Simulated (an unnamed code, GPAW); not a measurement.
# ZnF2 (model structure): what the settings do to the optical spectrum

How far do the settings move the optical read-outs of ZnF2 (model structure)? The cell was made here by substitution or stacking, whether or not such a phase is known. The cell is first relaxed with the unnamed code.

Main program and level: GPAW 26.7.0; DFT, RPBE, plane-wave PAW (GPAW data sets), scalar-relativistic, RPA, optical limit.

Most raw output is cut from this account.

## (1) The structure

The cell holds 3 atoms: 1 Zn and 2 F. Cell: a = 2.781 Å, b = 2.781 Å, c = 27.809 Å, α = 90.0°, β = 90.0°, γ = 90.0°. All Cl replaced by F in a single layer of ZnCl2. Vacuum lies along c. The height across the vacuum is the one that the program set for its solve, not the one typed.

## (2) Relaxation

The structure was built or cut out here, so it is relaxed before any spectrum is computed.

This step: DFT, RPBE, plane-wave PAW, default files, scalar-relativistic, relaxation (unnamed code).

input.yaml

```yaml
crystal:
  lattice:
    - [2.78067485, 0.0, 0.0]
    - [0.0, 2.78067485, 0.0]
    - [0.0, 0.0, 18.6675]
  atoms:
    - { symbol: Zn, position: [0.0, 0.0, 0.5] }
    - { symbol: F, position: [0.5, 0.0, 0.55369536] }
    - { symbol: F, position: [0.0, 0.5, 0.44630464] }
  periodic: [true, true, false]
kpoints:
  mp_grid: { grid: [8, 8, 1] }
scf:
  occupations: { method: fermi_dirac, width: 0.05 }
hamiltonian:
  xc: rpbe
output:
  forces: true
  stress: true
  write_density: true
  write_potential: true
  elf: true
  volumetric_format: npy
relax:
  f_tol: 0.02
  max_steps: 50
  cell: {}
```

Run with:

```console
$ dft run input.yaml --threads 1 --pin off --max-ram 4096MiB --backend cpu --events-out ev --progress --plain --runs-dir out
```

Elapsed: 1.8 min, on 1 thread of Arm Neoverse V1, shared host; peak memory 0.46 GiB.

With the open boundary the program solves in a cell lengthened to 27.8 Å along the normal; volumes below are of that cell.

Relaxation path:

```
step  energy less that of the first step (eV)  largest force component (eV/Å)  volume (Å³)
   1                                   0.0000                          5.6670       215.03
   2                                  -1.4344                          2.7459       237.01
   3                                  -2.0482                          0.8965       259.53
   4                                  -2.1331                          0.2161       272.00
   5                                  -2.1370                          0.0762       272.28
   6                                  -2.1386                          0.0014       271.04
  7*                                  -2.3380                          0.0374       271.04
   8                                  -2.4463                          0.0107       292.19
   9                                  -2.4647                          0.0626       317.13
  10                                  -2.4688                          0.0148       314.71
 11*                                  -2.5411                          0.0027       314.71
  12                                  -2.5492                          0.0012       325.20
  13                                  -2.5466                          0.0021       332.36
 14*                                  -2.5598                          0.0008       332.36
  15                                  -2.5590                          0.0009       334.18
 16*                                  -2.5601                          0.0006       334.18
```

Relaxation steps marked * repeat the geometry before them on a plane-wave basis chosen anew for their cell, so energy and pressure can jump there.

The run keeps the 8 symmetry operations that it works with, so distortions that break them were not tested.

```
cell as run  before  after   change
      a (Å)   2.781  3.467  +24.7 %
      b (Å)   2.781  3.467  +24.7 %
```

The atoms that moved most (Å, along periodic axes as changes of fractional coordinates times the final cell, across vacuum about the mean position):

```
atom     dx     dy      dz  length
  F3  0.000  0.000   0.088   0.088
  F2  0.000  0.000  -0.088   0.088
```

The relaxed structure:

```xyz
3
Lattice="3.4665 0.0000 0.0000 0.0000 3.4665 0.0000 0.0000 0.0000 27.8094" Properties=species:S:1:pos:R:3
Zn    0.0000    0.0000    9.3337
F     1.7333    0.0000   10.2477
F     0.0000    1.7333    8.4198
```

The relaxation ends with a largest force component of 6.2e-4 eV/Å.

## (3) Ground state

First the ground state: is it a metal or has it a gap?

This step: DFT, RPBE, plane-wave PAW (GPAW data sets), scalar-relativistic, ground state (GPAW 26.7.0).

The cell differs from the one that the last finished run ended in (c 27.809 → 18.668 Å).

gs.py

```python
from ase import Atoms
from ase.dft.bandgap import bandgap
from gpaw import GPAW, PW, FermiDirac

atoms = Atoms(['Zn', 'F', 'F'],
              cell=[[3.466521108600, 0.000000000000, 0.000000000000],
                    [0.000000000000, 3.466521108600, 0.000000000000],
                    [0.000000000000, 0.000000000000, 18.667500000000]],
              scaled_positions=[[1.000000000000, 1.000000000000, 0.500000000000],
                                [0.500000000000, 0.000000000000, 0.548960222800],
                                [1.000000000000, 0.500000000000, 0.451039777200]],
              pbc=[True, True, False])
atoms.calc = GPAW(mode=PW(500), xc='RPBE', kpts={'size': (7, 7, 1), 'gamma': True},
                  occupations=FermiDirac(0.05), maxiter=150, txt='gs.txt')
print('energy (eV)', atoms.get_potential_energy())
print('Fermi level (eV)', atoms.calc.get_fermi_level())
print('valence electrons', atoms.calc.get_number_of_electrons())
print('gap (eV)', bandgap(atoms.calc, output=None)[0])
print('direct gap (eV)', bandgap(atoms.calc, direct=True, output=None)[0])
atoms.calc.write('gs.gpw')
```

Run with:

```console
$ OMP_NUM_THREADS=1 python gs.py
```

Numbers from this step:

| Quantity | Value |
| --- | --- |
| energy | -10.34 eV |
| Fermi energy | -5.048 eV |
| gap on the k-mesh | 4.460 eV |
| direct gap on the mesh | 4.575 eV |
| electrons | 26 |

There is a gap, 4.46 eV on this mesh (points off the mesh can give less), so no carriers' term is needed.

## (4) Bands for the response

The response needs many more empty bands than the density does.

This step: DFT, RPBE, plane-wave PAW (GPAW data sets), scalar-relativistic, bands at fixed density (GPAW 26.7.0).

nscf.py

```python
from ase.dft.bandgap import bandgap
from gpaw import GPAW, FermiDirac

calc = GPAW('gs.gpw').fixed_density(kpts={'size': (18, 18, 1), 'gamma': True}, nbands=57, convergence={'bands': 51},
                                    occupations=FermiDirac(0.001), txt='nscf.txt')
print('gap (eV)', bandgap(calc, output=None)[0])
print('direct gap (eV)', bandgap(calc, direct=True, output=None)[0])
print('top band over the Fermi level (eV)', min(calc.get_eigenvalues(kpt=k)[50] for k in range(len(calc.get_ibz_k_points()))) - calc.get_fermi_level())
calc.write('full.gpw', mode='all')
```

Run with:

```console
$ OMP_NUM_THREADS=1 python nscf.py
```

Numbers from this step:

- gap on the k-mesh: 4.462 eV

## (5) Dielectric function, RPA

Transitions between filled and empty bands, summed over the zone, give the optical response, so mesh, band count and broadening shape it.

The induced potential is part of this response.

This step: DFT, RPBE, plane-wave PAW (GPAW data sets), scalar-relativistic, RPA, optical limit (GPAW 26.7.0).

df.py

```python
from gpaw.response.df import DielectricFunction

df = DielectricFunction('full.gpw', frequencies={'type': 'nonlinear', 'domega0': 0.03, 'omega2': 8},
                        ecut=50,
                        eta=0.05,
                        nbands=51,
                        truncation='2D',
                        txt='df.txt')
for direction in ['x', 'z']:
    df.get_polarizability(xc='RPA', direction=direction, filename=f'df_{direction}.csv')
```

Run with:

```console
$ OMP_NUM_THREADS=1 python df.py
```

Read-outs, printed or worked out from the files:

| Quantity | Value |
| --- | --- |
| static polarisability along x | 0.3457 Å |

The absorbance of the free sheet, E ∥ x has structure finer than the step of the table below, so its rows give means over 0.25 eV, whole bins alone (the curve runs from 0 to 15.0 eV). Peaks (eV: height): 7.496: 1.84, 7.788: 2.22, 9.088: 2.53, 10.306: 2.56, 11.029: 3.90, 14.402: 3.82, 14.865: 4.04.

Sum at mesh points, not converged in k; values under the direct gap are tails of Lorentzian lines. Table of absorbance of the free sheet, E ∥ x by photon energy; means over each step:

photon energy (eV), absorbance of the free sheet, E ∥ x (%) and a bar:
```
     1.00       0.00 
     1.25       0.00 
     1.50       0.00 
     1.75       0.00 
     2.00       0.00 
     2.25       0.00 
     2.50       0.00 
     2.75       0.00 
     3.00       0.01 
     3.25       0.01 
     3.50       0.01 
     3.75       0.01 
     4.00       0.02 
     4.25       0.05 
     4.50       0.23 ##
     4.75       1.10 #########
     5.00       1.26 ##########
     5.25       1.22 ##########
     5.50       1.15 #########
     5.75       1.00 ########
     6.00       1.14 #########
     6.25       1.03 ########
     6.50       1.06 #########
     6.75       1.04 ########
     7.00       1.15 #########
     7.25       1.06 ########
     7.50       1.52 ############
     7.75       1.82 ###############
     8.00       1.57 #############
     8.25       1.31 ##########
     8.50       1.42 ###########
     8.75       1.88 ###############
     9.00       2.43 ###################
     9.25       2.26 ##################
     9.50       2.29 ##################
     9.75       2.08 #################
    10.00       2.16 #################
    10.25       2.17 #################
    10.50       2.24 ##################
    10.75       2.86 #######################
    11.00       3.59 #############################
    11.25       3.36 ###########################
    11.50       3.26 ##########################
    11.75       2.96 ########################
    12.00       2.72 ######################
    12.25       2.94 ########################
    12.50       2.89 #######################
    12.75       2.82 #######################
    13.00       2.90 #######################
    13.25       2.72 ######################
    13.50       2.66 #####################
    13.75       2.85 #######################
    14.00       2.87 #######################
    14.25       3.22 ##########################
    14.50       3.42 ###########################
    14.75       3.75 ##############################
```

## (6) Local-field cutoff, 20 eV

The size of the dielectric matrix is changed.

df.py

```python
from gpaw.response.df import DielectricFunction

df = DielectricFunction('full.gpw', frequencies={'type': 'nonlinear', 'domega0': 0.03, 'omega2': 8},
                        ecut=20,
                        eta=0.05,
                        nbands=51,
                        truncation='2D',
                        txt='df.txt')
for direction in ['z']:
    df.get_polarizability(xc='RPA', direction=direction, filename=f'df_{direction}.csv')
```

Run with:

```console
$ OMP_NUM_THREADS=1 python df.py
```

The local-field cutoff is low, so local fields may not be converged.

The Im polarisability per area has structure finer than the step of the table below, so its rows give means over 0.5 eV, whole bins alone (the curve runs from 0 to 15.0 eV). Peaks (eV: height): base run 7.21: 0.0713, 7.55: 0.0841, 8.03: 0.0673, 8.52: 0.0602, 12.83: 0.151, 13.25: 0.145, 14.40: 0.134; local-field cutoff, 20 eV 6.71: 0.0538, 7.21: 0.0697, 7.55: 0.0824, 8.03: 0.0647, 8.52: 0.0571, 12.83: 0.152, 13.25: 0.146.

The runs together. Im polarisability per area against photon energy; means over each step:

```
photon energy (eV)  base run (Å)  local-field cutoff, 20 eV (Å)
               0.5        4.2e-5                         4.2e-5
               1.0        8.6e-5                         8.6e-5
               1.5        1.3e-4                         1.4e-4
               2.0        1.9e-4                         1.9e-4
               2.5        2.7e-4                         2.7e-4
               3.0        3.8e-4                         3.8e-4
               3.5        5.7e-4                         5.7e-4
               4.0       0.00108                        0.00108
               4.5        0.0113                         0.0113
               5.0        0.0326                         0.0324
               5.5        0.0341                         0.0338
               6.0        0.0373                         0.0370
               6.5        0.0405                         0.0400
               7.0        0.0482                         0.0476
               7.5        0.0521                         0.0501
               8.0        0.0458                         0.0441
               8.5        0.0471                         0.0454
               9.0        0.0415                         0.0404
               9.5        0.0379                         0.0372
              10.0        0.0305                         0.0298
              10.5        0.0302                         0.0304
              11.0        0.0320                         0.0331
              11.5        0.0473                         0.0476
              12.0        0.0819                         0.0820
              12.5         0.101                          0.103
              13.0         0.136                          0.136
              13.5         0.126                          0.129
              14.0         0.129                          0.130
              14.5         0.123                          0.123
```

## (7) Broadening, 0.3 eV

The broadening is typed; it stands in for lifetimes and for the finite mesh, and it sets peak heights.

df.py

```python
from gpaw.response.df import DielectricFunction

df = DielectricFunction('full.gpw', frequencies={'type': 'nonlinear', 'domega0': 0.03, 'omega2': 8},
                        ecut=50,
                        eta=0.3,
                        nbands=51,
                        truncation='2D',
                        txt='df.txt')
for direction in ['x']:
    df.get_polarizability(xc='RPA', direction=direction, filename=f'df_{direction}.csv')
```

Run with:

```console
$ OMP_NUM_THREADS=1 python df.py
```

Read-outs, printed or worked out from the files:

| Item | Value |
| --- | --- |
| static polarisability along x | 0.3453 Å |

The absorbance of the free sheet has structure finer than the step of the table below, so its rows give means over 0.25 eV, whole bins alone (the curve runs from 0 to 15.0 eV). Peaks (eV: height): base run 7.496: 1.84, 7.788: 2.22, 9.088: 2.53, 10.306: 2.56, 11.029: 3.90, 14.402: 3.82, 14.865: 4.04.

The runs together. Absorbance of the free sheet against photon energy; means over each step:

```
photon energy (eV)  base run (%)  broadening, 0.3 eV (%)
              0.25        2.2e-5                  1.3e-4
              0.50        8.1e-5                  4.9e-4
              0.75        1.8e-4                 0.00110
              1.00        3.3e-4                 0.00199
              1.25        5.4e-4                 0.00320
              1.50        8.0e-4                 0.00477
              1.75       0.00114                 0.00681
              2.00       0.00158                 0.00941
              2.25       0.00214                  0.0127
              2.50       0.00287                  0.0170
              2.75       0.00383                  0.0227
              3.00       0.00514                  0.0304
              3.25       0.00700                  0.0411
              3.50       0.00981                  0.0571
              3.75        0.0144                  0.0824
              4.00        0.0232                   0.127
              4.25        0.0458                   0.218
              4.50         0.226                   0.426
              4.75          1.10                   0.743
              5.00          1.26                   0.951
              5.25          1.22                    1.02
              5.50          1.15                    1.03
              5.75         0.999                    1.02
              6.00          1.14                    1.03
              6.25          1.03                    1.04
              6.50          1.06                    1.06
              6.75          1.04                    1.09
              7.00          1.15                    1.15
              7.25          1.06                    1.23
              7.50          1.52                    1.39
              7.75          1.82                    1.52
              8.00          1.57                    1.53
              8.25          1.31                    1.50
              8.50          1.42                    1.60
              8.75          1.88                    1.83
              9.00          2.43                    2.05
              9.25          2.26                    2.13
              9.50          2.29                    2.14
              9.75          2.08                    2.13
             10.00          2.16                    2.16
             10.25          2.17                    2.25
             10.50          2.24                    2.43
             10.75          2.86                    2.72
             11.00          3.59                    3.00
             11.25          3.36                    3.07
             11.50          3.26                    3.01
             11.75          2.96                    2.90
             12.00          2.72                    2.82
             12.25          2.94                    2.83
             12.50          2.89                    2.82
             12.75          2.82                    2.81
             13.00          2.90                    2.81
             13.25          2.72                    2.77
             13.50          2.66                    2.78
             13.75          2.85                    2.86
             14.00          2.87                    2.96
             14.25          3.22                    3.15
             14.50          3.42                    3.35
             14.75          3.75                    3.55
```

The static polarisability hardly moves (0.3457 to 0.3453 Å).

## (8) A changed input

In this try the input is made faulty on purpose, to show what that does.

df.py

```python
from gpaw.response.df import DielectricFunction

df = DielectricFunction('full.gpw', frequencies={'type': 'nonlinear', 'domega0': 0.03, 'omega2': 8},
                        ecut=50,
                        eta=0.05,
                        nbands=51,
                        txt='df.txt')
for direction in ['z']:
    df.get_dielectric_function(xc='RPA', direction=direction, filename=f'df_{direction}.csv')
```

Run with:

```console
$ OMP_NUM_THREADS=1 python df.py
```

The run finished. A setting was moved off its sound value on purpose, so it serves as a test and not as the result.

The fault put into the input: no Coulomb truncation for a sheet.

The base run's input doesn't have this fault.

(Continued in part 2 of 2.)

[Machine, clock and banner lines and Python warnings are left out of the logs.]

[Logs are printed without paths, hosts, clocks, repeated set-up lines and the standing remarks that a program may print on its own settings, such as how far it seeks lower states.]

[Hosts, paths, dates, database ids (printed as entryN), source tags and the programs' standing remarks are cut or masked in the printed files.]
